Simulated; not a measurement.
**Cu2O (001), cuprite: a film clamped to its substrate**

A thin film takes the in-plane lattice of its substrate and is free along the normal. How do the free axis and the stress follow the misfit? The strained cell has c along the film normal; unstrained it is a = 4.2222 Å, b = 4.2222 Å, c = 4.2222 Å, α = 90.00°, β = 90.00°, γ = 90.00°, with 6 atoms.

Calculated with an electronic-structure code, PBEsol, PAW files of the set soft_1, cutoff 600 eV, Fermi–Dirac smearing 0.02 eV, k-mesh 7×7×7, no spin polarisation, no spin-orbit coupling.

Relaxed positions at 0 %:

```csv
atom,x,y,z
Cu,0.2500,0.2500,0.2500
Cu,0.2500,0.7500,0.7500
Cu,0.7500,0.7500,0.2500
Cu,0.7500,0.2500,0.7500
O,0.0000,0.0000,0.0000
O,0.5000,0.5000,0.5000
```

```
ε∥ (%)   a (Å)   c (Å)  ε⊥ (%)  σ (GPa, tension positive)
    −3  4.0955  4.4449   5.274                      −1.42
    −2  4.1377  4.3705   3.513                      −0.95
    −1  4.1800  4.2958   1.743                      −0.50
     0  4.2222  4.2222   0.000                       0.00
     1  4.2644  4.1483  −1.750                       0.48
     3  4.3489  4.0000  −5.261                       1.45
```

**Question.** A film of this kind shows the reflection with d = c/4 at 2θ = 98.272° (Cu Kα1, λ = 1.5406 Å). What are its in-plane strain and stress?

Least squares with y = y0 + y1 ε + y2 ε² (ε in %) gives ε⊥ = −0.003 + (−1.7550) ε + (0.0010) ε² and σ = −0.01 + (0.479) ε + (0.002) ε² GPa. The linear terms put the ratio of free to applied strain at −1.755 and the biaxial modulus at 48 GPa.

Bragg's law gives c = 4λ/(2 sin θ) = 4.0742 Å, so ε⊥ = −3.504 %. Solving the quadratic for the root near zero gives ε∥ = 2.00 % and σ = 0.96 GPa. The run was made at +2 % and its stress is 0.97 GPa.

For a cubic crystal strained in (001), ε⊥/ε∥ = −R with R = 2C12/C11, the modulus is C11 + C12 − 2C12²/C11 = C11(1 + R/2 − R²/2), so C11 = 142 GPa and C12 = 125 GPa.

Measured cost of this study's runs, whether or not they are used above (PBEsol, Cu2O, 6 atoms, k-mesh 7×7×7, cutoff 600 eV), all on 4 threads of Arm Neoverse V2, shared host:

| run | runs | wall time |
| --- | --- | --- |
| cell relaxation | 1 | 8.6 s |
| cell relaxation and bands | 7 | 13 to 24 s each |

[Logs are printed without paths, hosts, clocks, repeated set-up lines and the standing remarks that a program may print on its own settings, such as how far it seeks lower states.]
